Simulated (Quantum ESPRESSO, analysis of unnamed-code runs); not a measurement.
Records of electronic-structure calculations.

## SnO2 (P4_2/mnm), nudged elastic band: V_O hop (2.9 Å) (q = 0) (Quantum ESPRESSO)

The cell holds 71 atoms: 24 Sn and 47 O. Cell: a = 9.507 Å, b = 9.507 Å, c = 9.626 Å, α = 90.0°, β = 90.0°, γ = 90.0°. It derives from SnO2 (space group P4_2/mnm). Nearest the centre at fractional (0.375, 0.472, 0.417): O12 at 1.35 Å, Sn61 at 1.57 Å, O44 at 2.29 Å, O22 at 2.62 Å, Sn7 at 2.66 Å, Sn67 at 2.69 Å, O18 at 2.70 Å, O9 at 2.77 Å.

* method: Quantum ESPRESSO plane-wave DFT, PBEsol, GBRV 1.5 PBEsol potentials; relaxation of all atoms of a defect supercell (and 1 further level or step)
* program: Quantum ESPRESSO 7.5
* settings of one run: cutoff 489.805 eV, 313 bands, potential files O: o_pbesol_v1.2.uspp.F.UPF, Sn: sn_pbesol_v1.4.uspp.F.UPF, valence O: 6.0, Sn: 14.0 e, potential kinds O: us, Sn: us, k points zone centre
* cost: 3 runs, 83 min in all on 4 MPI ranks of Arm Neoverse V1, shared host (the runs of this entry)
* notes: What this leaves open: sampling at the zone centre alone can move energies of charged and open-shell states by tenths of an eV or more in cells of this size; spin–orbit coupling, which can matter with heavy atoms, is left out. The cutoff of 36 Ry is under the 40 Ry advised for these potentials.
* barrier forward: 1.32 eV
* barrier backward: 1.32 eV
* end less start: 0.00 eV
* hop length: 2.75 Å
* band iterations, as the log counts them: 11

The top of the band lies 1.32 eV above the start and 1.32 eV above the end. With an assumed prefactor of 1e13 per second it gives one hop a second along this one path at about 510 K; whether such hops link up through the crystal wasn't checked.

[Hosts, paths, dates, database ids (printed as entryN), source tags and the programs' standing remarks are cut or masked in the printed files.]
